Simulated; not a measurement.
# The vacancy V_Al in Al2O3 (R-3c) at charge −2, part 2 of 2

How does the lattice of Al2O3 (R-3c) respond to V_Al at charge −2, and which states lie at the filling edge? The model is a cell of 80 host atoms with 1 Al taken out.

Plane-wave PAW DFT, PBEsol; relaxation and single points of a defect supercell at fixed charge in a uniform background.

So far: The structure; Relaxation, PBEsol.

**3. Single point on the relaxed structure**

Level of this step: plane-wave PAW DFT, PBEsol; single point of a charged defect supercell on the structure relaxed with PBEsol.

The relaxed structure is kept and the sampling changed to a 2×2×2 shifted mesh. This run also reports how far each state near the gap is spread, and the spin density at the nuclei.

The sampling is now a 2×2×2 shifted mesh.

qm2_M1.point/input.yaml reads:

```yaml
crystal:
  checkpoint: "../qm2_M1.relax.run"
  host: checkpoint
total_charge: -2
basis:
  ecutwfc: 420
  xc_grid: 2
hamiltonian:
  xc: pbesol
kpoints:
  mp_grid: { grid: [2, 2, 2], shift: [0.5, 0.5, 0.5] }
magnetization:
  spin_polarized: true
  initial_magnetization: 1
  spin_locking: { lock_magnetization: hard }
scf:
  occupations: { method: fermi_dirac, width: 0.01 }
  max_iter: 60
output:
  forces: true
  eigenvalues: true
  charged_corrections:
    epsilon: [3.3, 3.3, 3.26]
    static_epsilon: [9.72, 9.72, 11.81]
    defect_position: [0.426048, 0.426048, 0.426048]
  eigenstates: { localisation: true }
  populations: true
  efg: {}
checkpoint:
  read: "../qm2_M1.relax.run"
  write: "../qm2_M1.point.run"
  compress: false
  write_wavefunctions: false
  write_every: 100000
```

Command:

```sh
$ dft run input.yaml --threads 8 --pin off --max-ram 22609MiB --backend cpu --events-out ev --progress --plain --runs-dir out
```

Numbers of over 12 decimals in the logs are rounded to 6 here.

The program printed:

```text
[...]
crystal.checkpoint: the structure is that of <dir>, a `relax` run, at its step 6: its result, under pbesol at a charge of -2 e; 79 atoms read, 0 with a starting moment; crystal.structure_sha256 for this input is
[...]
Crystal: 79 atoms, lattice volume = 684.980 Å³
Basis set: ecut = 420 eV, 13367 PW (Γ), exchange–correlation on 144×144×144 points (8 copies of the dense FFT grid, shifted against one another)
Bands: 271, of which v1, the nominal top of the filled ones, is band 192 counted from 1 (191 counted from 0)
Symmetry: 1 space group operations
[...]
k-points: 4 of 8 (time reversal used)
[...]
Stability of the state it starts from, as read at its close in the collinear treatment: not read negative (Ritz values of 1 − χ₀K, real part plus size of imaginary part, from 0.96 to 1.0, by its mixing steps under no symmetry); [...]
Starting moments: Σ|m| = 1 μB on 79 of 79 sites; this step starts from the density that it was given
[...]
iter 1 solved again at ethr=1.45e-6 eV; its pass at ethr=3.10e-3 eV (dr2=5.56e-3 eV) is discarded
SCF iter   1: F=—  HF=-43278.551761 eV  |F-HF|=—  |Δ(HF+E_count)|=         —  Δρ=8.08e-4 (↑2.44e-4 ↓8.08e-4)  dr2=6.12e-3  dr2_m=9.00e-4  M=1.000 μB ∫|m|=1.076 μB  β_m=0.30  ethr=1.45e-6  ⟨swp⟩=10.5  Hψ=18266  notcnv=0  defer=31
[...]
spin=Collinear: Kerker preconditioning applied to the charge; magnetization (m = ρ↑ − ρ↓) channel mixes plain (no charge-response kernel on spin).
SCF iter   2: F=—  HF=-43278.551195 eV  |F-HF|=—  |Δ(HF+E_count)|=   5.67e-4  Δρ=3.97e-4 (↑1.81e-4 ↓3.97e-4)  dr2=1.56e-3  dr2_m=2.32e-4  M=1.000 μB ∫|m|=1.076 μB  β_m=0.40  ethr=1.45e-6  ⟨swp⟩=3.1  Hψ=2515  notcnv=0  defer=19
[...]
SCF iter  18: F=-43278.551410 eV  HF=-43278.551410 eV  |F-HF|=2.43e-9  |Δ(HF+E_count)|=  8.59e-10  Δρ=4.85e-7 (↑1.22e-7 ↓4.85e-7)  dr2=3.06e-9  dr2_m=3.64e-10  M=1.000 μB ∫|m|=1.075 μB  ethr=2.61e-12  ⟨swp⟩=2.4  Hψ=3394  notcnv=0
SCF 1 converged in 18 iterations: F = -43278.551410 eV  dr2 = 3.06e-9
[...]
SCF converged after 18 iterations
[...]
Magnetization: 1.0000 μB (192.0000 up, 191.0000 down)
Absolute magnetization: 1.0757 μB (∫|ρ↑−ρ↓|, with the PAW one-centre terms)
[...]
Per-site moments (μB) at R_I (Å): [(-0.000308397, 0.764202), (-5.604952983570218e-5, 0.766178), (4.128498049123497e-5, 0.766708), [... 76 left out ...]
Free energy (F): -43278.551410 eV
[...]
Internal energy: -43278.546637 eV  (E = F + TS)
E sigma→0 (E₀):  -43278.549024 eV
Entropy (-TS):   -0.004772 eV (-0.060 meV/atom)
Fermi energy:    7.860153 (↑ 10.650949, ↓ 7.860153) eV
[...]
--- Forces (eV/Å), atoms counted from 1 ---
  atom   1  Al     0.00059335     0.00073480     0.00181010
  atom   2  Al    -0.00124160     0.00025227     0.02241462
  [... 14 atoms left out ...]
  atom  17  O      0.01563368    -0.00285323     0.03112649
  [... 1 atom left out ...]
  atom  19  O     -0.00845823     0.01282900    -0.00626106
  [... 4 atoms left out ...]
  atom  24  O     -0.01041195    -0.00912390     0.02822212
  atom  25  O      0.01782447     0.00649267    -0.00958987
  [... 6 atoms left out ...]
  atom  32  Al     0.02616946     0.02525292    -0.00981427
  [... 13 atoms left out ...]
  atom  46  O     -0.00485506     0.01404509     0.03140907
  [... 1 atom left out ...]
  atom  48  O     -0.00394802    -0.01357441    -0.00932723
  [... 3 atoms left out ...]
  atom  52  Al    -0.03524457     0.00265146    -0.01781646
  [... 9 atoms left out ...]
  atom  62  Al     0.01783430    -0.03266035    -0.01869351
  [... 17 atoms left out ...]
  max |Σ_I F_I| component: 1.61e-5 eV/Å
--- PAW observables at the nuclei: V_zz in 10²¹ V/m², potentials from the cell's mean, atoms counted from 1 ---
  atom   1  Al V_zz =    +0.489353   η = 0.0023   by run symmetry: allowed
            electrostatic potential = -1231.663890 V   contact ρ = 10036.856846 e/Å³   contact ρ_s (e/Å³): all electrons -0.021391, valence -0.021569
  [... 30 lines on atoms farther from the defect left out ...]
  atom  17  O  V_zz =    -4.350742   η = 0.5895   by run symmetry: allowed
[...]
atom  19  O  V_zz =    -2.454760   η = 0.4370   by run symmetry: allowed
[...]
atom  24  O  V_zz =    -4.358094   η = 0.5885   by run symmetry: allowed
[...]
atom  25  O  V_zz =    -2.397665   η = 0.4722   by run symmetry: allowed
[...]
atom  32  Al V_zz =    -1.172578   η = 0.8543   by run symmetry: allowed
[...]
atom  46  O  V_zz =    -4.353313   η = 0.5887   by run symmetry: allowed
[...]
atom  48  O  V_zz =    -2.392274   η = 0.4737   by run symmetry: allowed
[...]
atom  52  Al V_zz =    -1.176802   η = 0.8590   by run symmetry: allowed
[...]
atom  62  Al V_zz =    -1.177741   η = 0.8543   by run symmetry: allowed
[...]
F Makov-Payne    = n/a  (the rows are of the electrons' constant alone; dft place-levels tells what screens the charge)
[...]
--- Band table (eV; the first three rows and the last of 8) ---
[...]
[... further k-points left out ...]
--- Löwdin populations: 79 sites ---
  site symbol       q [e]    m [muB]
     0     Al      1.7484    -0.0023
     1     Al      1.7521    -0.0003
  [... 14 atoms left out ...]
    16      O      6.8083     0.0509
  [... 1 atom left out ...]
    18      O      6.7348     0.2081
  [... 4 atoms left out ...]
    23      O      6.8084     0.0506
    24      O      6.7372     0.2034
  [... 6 atoms left out ...]
    31     Al      1.7351    -0.0045
  [... 13 atoms left out ...]
    45      O      6.8083     0.0509
  [... 1 atom left out ...]
    47      O      6.7372     0.2033
  [... 3 atoms left out ...]
    51     Al      1.7351    -0.0044
  [... 9 atoms left out ...]
    61     Al      1.7351    -0.0044
  [... 17 atoms left out ...]
  spilling = 0.008278 (of n_electrons = 383.000000)
```

Run time: 2.7 min. Hardware: 8 threads of Arm Neoverse V2, shared host; peak memory 6.2 GiB; 14 min of CPU time.

In the SCF lines HF is the Harris–Foulkes energy and dr2 the Hartree energy of the density residual, in eV; the loop may stop once dr2 is under the threshold and the program's other checks hold. Hψ counts applications of the Hamiltonian.

Under PBEsol at a 2×2×2 shifted mesh the largest force component on this structure is 0.06 eV/Å.

States next to the filling edge at the first k-point, on the run's own zero (eigenstates.tsv). The participation number counts the atoms that a state is spread over, of 79; bands count from 0.

```
spin  band  energy (eV)  occupation  participation  largest share on  share
down   185        7.140        1.00           37.4                O8   0.07
down   186        7.235        1.00           13.7               O48   0.14
down   187        7.639        1.00           10.8               O24   0.18
down   188        7.642        1.00           10.3               O46   0.19
down   189        7.663        1.00            7.4               O46   0.21
down   190        7.856        0.61            6.9               O25   0.22
down   191        7.904        0.01            9.6               O19   0.18
down   192       13.660        0.00           77.4               O36   0.02
down   193       15.132        0.00           77.0               O14   0.02
down   194       16.115        0.00           65.1              Al11   0.02
down   195       16.335        0.00           70.7              Al30   0.02
  up   186        7.113        1.00           32.2                O9   0.08
  up   187        7.419        1.00           13.8               O19   0.15
  up   188        7.455        1.00            9.0               O48   0.19
  up   189        7.511        1.00            9.6               O17   0.18
  up   190        7.576        1.00            7.3               O46   0.21
  up   191        7.648        1.00            9.8               O24   0.17
  up   192       13.650        0.00           77.5               O36   0.02
  up   193       15.123        0.00           77.1               O14   0.02
  up   194       16.110        0.00           65.1              Al21   0.02
  up   195       16.331        0.00           70.7              Al30   0.02
  up   196       16.336        0.00           55.5               O28   0.03
```

Löwdin populations of the atoms near the centre, and their excess over far atoms of the same element, which can also hold differences between inequivalent host sites (the log counts sites from 0):

```
atom  distance from the centre (Å)  electrons  excess
 O48                          2.01      6.737  -0.049
 O19                          2.01      6.735  -0.052
 O25                          2.02      6.737  -0.049
 O17                          2.11      6.808   0.022
 O46                          2.12      6.808   0.022
 O24                          2.12      6.808   0.022
 Al1                          2.46      1.748  -0.003
Al52                          2.66      1.735  -0.017
```

The largest moments in the atoms' spheres: O19 0.16, O25 0.16, O48 0.16, O75 0.05, O78 0.04, O79 0.04 μB.

Contact couplings A = (2/3) μ0 ge μB gN μN ρs / (2S h), for each element's most abundant magnetic isotope:

```csv
atom,isotope,distance from the centre (Å),contact spin density (e/Å³),A (MHz)
O19,17O,2.01,0.145,-13.1
O25,17O,2.02,0.143,-12.9
O48,17O,2.01,0.143,-12.8
Al70,27Al,5.77,-0.0591,-10.2
Al33,27Al,3.50,-0.0441,-7.6
Al32,27Al,2.66,-0.0435,-7.5
Al63,27Al,3.50,-0.0432,-7.5
Al53,27Al,3.50,-0.0432,-7.5
Al52,27Al,2.66,-0.0429,-7.4
Al62,27Al,2.66,-0.0429,-7.4
```

From the caveats of place-levels on the PBEsol run of this state at a 2×2×2 shifted mesh, each cut to its opening words:

- charge −2 (1 μB): how wide its charge is, is not read beside other atoms or cores, and a band state would take no correction

**4. Summary of results**

| Quantity | Value |
| --- | --- |
| charge | −2 |
| total moment | 1.00 μB, locked in the input |
| energy gained in the first finished relaxation of this state as set up | 5.08 eV, from the randomly displaced start |
| largest displacement from the ideal sites | 0.20 Å |
| atoms nearest to the centre | O 2.01, O 2.01, O 2.02, O 2.11, O 2.12, O 2.12 Å |
| correction by place-levels, image charge and alignment (PBEsol) | 1.50 eV |
| states at the filling edge | filled in part |
| largest moment in an atom's sphere | 0.16 μB on O19; 2 others come within a tenth of that |

In words: At charge −2 the cell relaxes by 5.08 eV from its start (a figure that depends in part on that start) in its first finished relaxation; after the last one (PBEsol) atoms stand up to 0.20 Å from the ideal sites. place-levels (PBEsol) holds charge −2 at 1 μB, and puts (−1/−2) at 1.16 eV and (−2/−3) at 1.79 eV above the valence top, with a gap of 6.03 eV. The energy fell by 5.083 eV from the randomly displaced start; against the sites as typed, Al1 ends farthest off, by 0.20 Å. Under PBEsol at a 2×2×2 shifted mesh, some levels at the filling edge are filled in part, under a smearing of 0.01 eV. Keep in mind: PBEsol makes the gap too small and tends to spread out bound carriers.

[Logs are printed without paths, hosts, clocks, repeated set-up lines and the standing remarks that a program may print on its own settings, such as how far it seeks lower states.]

[Hosts, paths, dates, database ids (printed as entryN), source tags and the programs' standing remarks are cut or masked in the printed files.]

[A defect's name tells the site on which it was built; relaxed atoms can leave that site.]

[For some hosts the program warned that the k-mesh of the response run may be too coarse for force constants and the static dielectric constant; such warnings are not shown here.]
